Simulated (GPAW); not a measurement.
# CsBr: converging an optical spectrum

Numerical settings are varied one series at a time, to find where the response of CsBr stops changing and what that costs.

Main program and level: GPAW 26.7.0; DFT, PBE, plane-wave PAW (GPAW data sets), scalar-relativistic, RPA, optical limit.

The database entry behind the starting cell differs from later determinations by our own check (0.1 to 0.3 % short, probably kX units), so it need not match the best structure at ambient conditions.

### Step 1. The structure

Symmetry: Pm-3m, No. 221, cubic system. Conventional cell: a = 4.286 Å, b = 4.286 Å, c = 4.286 Å, α = 90.00°, β = 90.00°, γ = 90.00°. Nearest to Cs lie 8 Br at 3.71 Å. Nearest to Br lie 8 Cs at 3.71 Å. Farther neighbours and most contacts between anions are not listed.

### Step 2. Ground state

The self-consistent density comes first; it also tells whether there is a gap, which decides the occupations and the need for a Drude term.

File gs.py:

```python
from ase import Atoms
from ase.dft.bandgap import bandgap
from gpaw import GPAW, PW, FermiDirac

atoms = Atoms(['Cs', 'Br'],
              cell=[[4.286000000000, 0.000000000000, 0.000000000000],
                    [0.000000000000, 4.286000000000, 0.000000000000],
                    [0.000000000000, 0.000000000000, 4.286000000000]],
              scaled_positions=[[0.000000000000, 0.000000000000, 0.000000000000],
                                [0.500000000000, 0.500000000000, 0.500000000000]],
              pbc=[True, True, True])
atoms.calc = GPAW(mode=PW(500), xc='PBE', kpts={'size': (5, 5, 5), 'gamma': True},
                  occupations=FermiDirac(0.05), maxiter=150, txt='gs.txt')
print('energy (eV)', atoms.get_potential_energy())
print('Fermi level (eV)', atoms.calc.get_fermi_level())
print('valence electrons', atoms.calc.get_number_of_electrons())
print('gap (eV)', bandgap(atoms.calc, output=None)[0])
print('direct gap (eV)', bandgap(atoms.calc, direct=True, output=None)[0])
atoms.calc.write('gs.gpw')
```

Launch:

```sh
$ OMP_NUM_THREADS=1 python gs.py
```

Numbers of over 12 decimals in the logs are rounded to 6 here.

Output:

```text
__  _  _
 | _ |_)|_||  |
 |__||  | ||/\| - 26.7.0

Versions:
  Python: 3.12.14
  ASE:    3.29.0
  Numpy:  2.5.5
  Scipy:  1.18.1
  Libxc:  7.0.0

Input parameters:
  mode=PW(ecut=500.0),
  kpts=MonkhorstPack(size=(5, 5, 5), gamma=True),
  maxiter=150,
  occupations=Occupations(name='fermi-dirac', width=0.05, fixmagmom=False),
  xc=XC(name='PBE')

Diagonalizing LCAO Hamiltonian
Converting LCAO to pw mode
[...]
|          1 |       -10.086 |     2.000 |
|          2 |        -4.105 |     2.000 |
[...]
|          7 |         2.268 |     2.000 |
|          8 |         6.798 |     0.000 |

Gap: 4.530 eV
Transition (v -> c):
  (s=0, k=0, n=7, [0.00, 0.00, 0.00]) -> (s=0, k=0, n=8, [0.00, 0.00, 0.00])
No difference between direct/indirect transitions

--- standard output ---
energy (eV) -5.963834
Fermi level (eV) 4.165117
valence electrons 16.0
gap (eV) 4.529795
direct gap (eV) 4.529795
[key lines of the parts left out:]
Converged in 9 steps
Free energy:      -5.963834
dipole moment: (-24.105569, -24.105569, -24.105569)  # |e|*Ang
```

It took 4.6 s on 1 thread of Arm Neoverse V1, shared host; peak memory 0.14 GiB.

There is a gap, 4.53 eV on this mesh (points off the mesh can give less), so no carriers' term is needed.

### Step 3. Bands for the response

At the fixed density, many empty bands are solved on the mesh of the response, since the spectrum sums over them.

File nscf.py:

```python
from ase.dft.bandgap import bandgap
from gpaw import GPAW, FermiDirac

calc = GPAW('gs.gpw').fixed_density(kpts={'size': (8, 8, 8), 'gamma': True}, nbands=75, convergence={'bands': 69},
                                    occupations=FermiDirac(0.001), txt='nscf.txt')
print('gap (eV)', bandgap(calc, output=None)[0])
print('direct gap (eV)', bandgap(calc, direct=True, output=None)[0])
print('top band over the Fermi level (eV)', min(calc.get_eigenvalues(kpt=k)[68] for k in range(len(calc.get_ibz_k_points()))) - calc.get_fermi_level())
calc.write('full.gpw', mode='all')
```

Launch:

```sh
$ OMP_NUM_THREADS=1 python nscf.py
```

Output:

```text
Diagonalizing LCAO Hamiltonian
Converting LCAO to pw mode
convergence criteria:
- Maximum integral of absolute [eigenst]ate change: 4e-08 eV^2 / valence electron
maximum number of iterations: 150

SCF iterations
|iter     |      energy | eigst |  dens |
|iter:   1||             | +4.11 |       |
|iter:   2||             | +2.93 |       |
|iter:   3||             | +1.90 |       |
[...]
|iter:  19||             | -6.87 |       |
|iter:  20||             | -7.23 |       |
|iter:  21||             | -7.48c|       |
SCF steps: 21
  __  _  _
 | _ |_)|_||  |
 |__||  | ||/\| - 26.7.0

Versions:
  Python: 3.12.14
  ASE:    3.29.0
  Numpy:  2.5.5
  Scipy:  1.18.1
  Libxc:  7.0.0

Input parameters:
  mode=PW(ecut=500.0),
  convergence={'bands': 69},
  gpts=array([24, 24, 24]),
  kpts=MonkhorstPack(size=(8, 8, 8), gamma=True),
  maxiter=150,
  nbands=75,
  occupations=Occupations(name='fermi-dirac', width=0.001, fixmagmom=False),
  parallel={},
  xc=XC(name='PBE')

--- standard output ---
gap (eV) 4.529795
direct gap (eV) 4.529795
top band over the Fermi level (eV) 40.427313
```

The job ended after 3.1 min (1 thread; peak memory 0.24 GiB).

### Step 4. Dielectric function, RPA

Transitions between filled and empty bands, summed over the zone, give the optical response, so mesh, band count and broadening shape it.

The induced potential is part of this response.

File df.py:

```python
from gpaw.response.df import DielectricFunction

df = DielectricFunction('full.gpw', frequencies={'type': 'nonlinear', 'domega0': 0.03, 'omega2': 8},
                        ecut=60,
                        eta=0.15,
                        nbands=69,
                        txt='df.txt')
for direction in ['x']:
    df.get_dielectric_function(xc='RPA', direction=direction, filename=f'df_{direction}.csv')
```

Launch:

```sh
$ OMP_NUM_THREADS=1 python df.py
```

Output:

```text
Using integrator: PointIntegrator
NonLinearFrequencyDescriptor(from 0.000 to 67.159 eV, 501 points)
Nonperiodic BCs:  [False False False]
Using integrator: PointIntegrator
NonLinearFrequencyDescriptor(from 0.000 to 67.159 eV, 501 points)
Nonperiodic BCs:  [False False False]

Calculating chi0 body with:
    Ground state adapter containing:
    Number of spins: 1
    Number of kpoints: 512
    Number of irreducible kpoints: 35
    Number of completely occupied states: 8
    Number of partially occupied states: 8

    Linear response parametrization:
    q_c: [0.0, 0.0, 0.0]
[...]
Calculating chi0 optical extensions with:
    Ground state adapter containing:
    Number of spins: 1
    Number of kpoints: 512
    Number of irreducible kpoints: 35
    Number of completely occupied states: 8
    Number of partially occupied states: 8

    Linear response parametrization:
    Number of frequency points: 501
    Planewave cutoff: 60.0
    Number of bands: 69
    Number of planewaves: 81
    Broadening (eta): 0.15
Integrating chi0 head and wings.

Symmetries of q_c:
    Direct symmetries (Uq -> q): 48
    Indirect symmetries (TUq -> q): 0
In total 48 allowed symmetries.

35 groups of equivalent kpoints. 93.1640625% reduction.

Integral kind: spectral function wings
```

Wall time 15 s (1 thread); peak memory 0.37 GiB.

The Im ε, E ∥ x has structure finer than the step of the table below, so its rows give means over 0.5 eV, whole bins alone (the curve runs from 0 to 15.0 eV). Peaks (eV: height): 6.71: 4.11, 8.58: 3.40, 13.17: 2.41.

Values under the direct gap are tails of Lorentzian lines. Im ε, E ∥ x against photon energy; means over each step:

```
photon energy (eV)  Im ε, E ∥ x
               0.5      0.00390
               1.0      0.00805
               1.5       0.0128
               2.0       0.0184
               2.5       0.0258
               3.0       0.0362
               3.5       0.0527
               4.0       0.0870
               4.5        0.215
               5.0        0.604
               5.5         1.13
               6.0         2.19
               6.5         3.68
               7.0         3.20
               7.5         2.63
               8.0         2.48
               8.5         3.22
               9.0         2.71
               9.5         1.74
              10.0         1.18
              10.5        0.835
              11.0        0.808
              11.5         1.02
              12.0         1.65
              12.5         2.15
              13.0         2.24
              13.5         1.96
              14.0         1.66
              14.5         1.47
```

### Step 5. K-mesh of the sum at mesh points

A plain sum over mesh points converges slowly, because sharp features of the joint density of states are sampled at few places.

Changes to df.py since step 4:

```diff
@@ -5,3 +5,3 @@
                         eta=0.15,
-                        nbands=69,
+                        nbands=46,
                         txt='df.txt')
```

Each run of this series follows a band step on its own mesh, and only the first axis is run.

```
k-mesh of the sum at mesh points  electronic dielectric constant ε∞, mean over x, y and z (by symmetry where fewer were run)  against the last (%)  curve against the last (%)     time  memory (GiB)
                           3×3×3                                                                                        2.92                 +2.94                        35.1     16 s          0.34
                           4×4×4                                                                                       2.854                 +0.60                        19.7     33 s          0.34
                           6×6×6                                                                                       2.835                 -0.06                        11.4     59 s          0.34
                           8×8×8                                                                                       2.837                 +0.00                         0.0  3.3 min          0.37
```

The curve's departure is the area between Im ε of a run and of the last, over the area under the last, as far as both reach. Times are for 1 thread of Arm Neoverse V1, shared host, the bands' step included.

The Im ε has structure finer than the step of the table below, so its rows give means over 0.5 eV, whole bins alone (the curve runs from 0 to 15.0 eV). Peaks (eV: height): 3×3×3 4.56: 1.68, 6.23: 6.29, 7.44: 3.42, 9.28: 5.23, 12.02: 2.31, 12.83: 2.27, 14.59: 2.46; 6×6×6 6.93: 4.57, 8.58: 3.56, 13.00: 2.57; 8×8×8 6.71: 4.11, 8.58: 3.40, 13.17: 2.41.

The runs together. Im ε against photon energy; means over each step:

```
photon energy (eV)    3×3×3    6×6×6    8×8×8
               0.5  0.00459  0.00391  0.00390
               1.0  0.00955  0.00807  0.00805
               1.5   0.0153   0.0128   0.0128
               2.0   0.0227   0.0185   0.0184
               2.5   0.0329   0.0259   0.0258
               3.0   0.0495   0.0365   0.0362
               3.5   0.0837   0.0537   0.0527
               4.0    0.218   0.0935   0.0870
               4.5     1.14    0.261    0.215
               5.0    0.668    0.539    0.604
               5.5    0.890     1.25     1.13
               6.0     3.20     2.10     2.19
               6.5     3.76     3.32     3.68
               7.0     2.15     3.96     3.20
               7.5     2.85     2.20     2.63
               8.0     2.15     2.37     2.48
               8.5     2.03     3.18     3.22
               9.0     3.20     3.03     2.71
               9.5     3.24     1.76     1.74
              10.0     1.34    0.944     1.18
              10.5    0.460    0.743    0.835
              11.0    0.636    0.908    0.808
              11.5     1.23     1.08     1.02
              12.0     1.86     1.54     1.65
              12.5     1.55     2.11     2.15
              13.0     1.93     2.47     2.24
              13.5     1.30     1.81     1.96
              14.0     1.42     1.60     1.66
              14.5     2.04     1.39     1.47
```

From 4×4×4 on, the result stays within 1 % of the last run, at 17 % of its time. The curve still moves by 11 % between the last two runs.

### Step 6. Number of bands

Each empty band adds transitions at higher energy and a little to the static response.

Changes to df.py since step 5:

```diff
@@ -5,3 +5,3 @@
                         eta=0.15,
-                        nbands=46,
+                        nbands=13,
                         txt='df.txt')
```

The other runs of the series differ from it in this setting alone.

```
number of bands  electronic dielectric constant ε∞, mean over x, y and z (by symmetry where fewer were run)  against the last (%)     time  memory (GiB)
       13 bands                                                                                       2.596                 -8.51  3.2 min          0.32
       17 bands                                                                                       2.797                 -1.40  3.2 min          0.32
       26 bands                                                                                       2.826                 -0.38  3.2 min          0.33
       45 bands                                                                                       2.834                 -0.10  3.3 min          0.35
       69 bands                                                                                       2.837                 +0.00  3.3 min          0.37
```

Times are for 1 thread of Arm Neoverse V1, shared host, the bands' step included.

The runs together. The Im ε by photon energy; read off at these points:

```
photon energy (eV)  13 bands  26 bands  69 bands
               0.0         0         0         0
               0.2   0.00156   0.00153   0.00154
               0.4   0.00313   0.00308   0.00310
               0.6   0.00474   0.00466   0.00469
               0.8   0.00640   0.00629   0.00633
               1.0   0.00812   0.00798   0.00803
               1.2   0.00993   0.00976   0.00982
               1.4    0.0119    0.0116    0.0117
               1.6    0.0139    0.0137    0.0137
               1.8    0.0162    0.0159    0.0160
               2.0    0.0186    0.0182    0.0184
               2.2    0.0213    0.0209    0.0210
               2.4    0.0244    0.0239    0.0240
               2.6    0.0278    0.0273    0.0274
               2.8    0.0318    0.0311    0.0313
               3.0    0.0365    0.0357    0.0359
               3.2    0.0421    0.0411    0.0414
               3.4    0.0489    0.0478    0.0481
               3.6    0.0575    0.0562    0.0566
               3.8    0.0689    0.0674    0.0679
               4.0    0.0852    0.0836    0.0841
               4.2     0.112     0.111     0.111
               4.4     0.176     0.175     0.175
```

From 26 bands on, the result stays within 1 % of the last run, at 96 % of its time.

### Step 7. Local-field cutoff

This series holds local fields. The dielectric matrix grows with this cutoff, and its cost grows faster.

File df.py:

```python
from gpaw.response.df import DielectricFunction

df = DielectricFunction('full.gpw', frequencies={'type': 'nonlinear', 'domega0': 0.03, 'omega2': 8},
                        ecut=10,
                        eta=0.15,
                        nbands=69,
                        txt='df.txt')
for direction in ['x']:
    df.get_dielectric_function(xc='RPA', direction=direction, filename=f'df_{direction}.csv')
```

The other runs of the series differ from it in this setting alone.

```
local-field cutoff  electronic dielectric constant ε∞, mean over x, y and z (by symmetry where fewer were run)  against the last (%)  main peak (eV)  curve against the last (%)     time  memory (GiB)
             10 eV                                                                                       3.326                +17.61            8.54                        45.7  3.3 min          0.22
             20 eV                                                                                       2.859                 +1.09            6.69                         4.6  3.3 min          0.22
             40 eV                                                                                       2.851                 +0.81            6.70                         4.4  3.3 min          0.23
             60 eV                                                                                       2.837                 +0.32            6.72                         0.9  3.3 min          0.37
            100 eV                                                                                        2.83                 +0.06            6.73                         0.1  3.4 min          0.93
            150 eV                                                                                       2.828                 +0.00            6.73                         0.0  3.9 min           2.8
```

Times are for 1 thread of Arm Neoverse V1, shared host, the bands' step included.

The Im ε has structure finer than the step of the table below, so its rows give means over 0.5 eV, whole bins alone (the curve runs from 0 to 15.0 eV). Peaks (eV: height): 10 eV 6.71: 4.75, 8.52: 4.87, 12.10: 4.64; 60 eV 6.71: 4.11, 8.58: 3.40, 13.17: 2.41; 150 eV 6.71: 4.04, 8.58: 3.41, 13.17: 2.41.

The runs together. Im ε against photon energy; means over each step:

```
photon energy (eV)    10 eV    60 eV   150 eV
               0.5  0.00495  0.00390  0.00386
               1.0   0.0102  0.00805  0.00797
               1.5   0.0161   0.0128   0.0126
               2.0   0.0233   0.0184   0.0182
               2.5   0.0324   0.0258   0.0255
               3.0   0.0452   0.0362   0.0357
               3.5   0.0652   0.0527   0.0520
               4.0    0.106   0.0870   0.0856
               4.5    0.250    0.215    0.211
               5.0    0.703    0.604    0.591
               5.5     1.37     1.13     1.11
               6.0     2.76     2.19     2.14
               6.5     4.44     3.68     3.61
               7.0     3.47     3.20     3.20
               7.5     3.11     2.63     2.66
               8.0     3.53     2.48     2.49
               8.5     4.64     3.22     3.22
               9.0     3.48     2.71     2.72
               9.5     2.22     1.74     1.75
              10.0     1.71     1.18     1.19
              10.5     1.38    0.835    0.833
              11.0     1.61    0.808    0.804
              11.5     2.30     1.02     1.00
              12.0     4.06     1.65     1.61
              12.5     4.26     2.15     2.12
              13.0     3.81     2.24     2.24
              13.5     2.75     1.96     1.96
              14.0     2.25     1.66     1.67
              14.5     2.08     1.47     1.48
```

From 40 eV on, the result stays within 1 % of the last run, at 84 % of its time. The whole curve is within 5 % from 20 eV on.

### Step 8. Outcome

| Quantity | Value |
| --- | --- |
| k-mesh of the sum at mesh points | 4×4×4 (2.854, 33 s) |
| number of bands | 26 bands (2.826, 3.2 min) |
| local-field cutoff | 40 eV (2.851, 3.3 min) |

In words: Settings that hold the static response within 1 %: local-field cutoff: 40 eV; number of bands: 26 bands; k-mesh of the sum at mesh points: 4×4×4. The static response is most sensitive to the local-field cutoff, where the cheapest run is off by 17.6 %. For the whole curve within 5 %: local-field cutoff: 20 eV. Converging each setting alone doesn't prove that they hold together. Convergence concerns the numerics only. Excitons and phonon-assisted transitions are missing; PBE gaps are as a rule too small, which pulls the onset down and ε∞ up. Spin-orbit coupling is left out although heavy atoms are present. The sum runs over mesh points, so small or evenly spaced maxima can still be ripples of the mesh.

[Machine, clock and banner lines and Python warnings are left out of the logs.]

[Logs are printed without paths, hosts, clocks, repeated set-up lines and the standing remarks that a program may print on its own settings, such as how far it seeks lower states.]

[Hosts, paths, dates, database ids (printed as entryN), source tags and the programs' standing remarks are cut or masked in the printed files.]
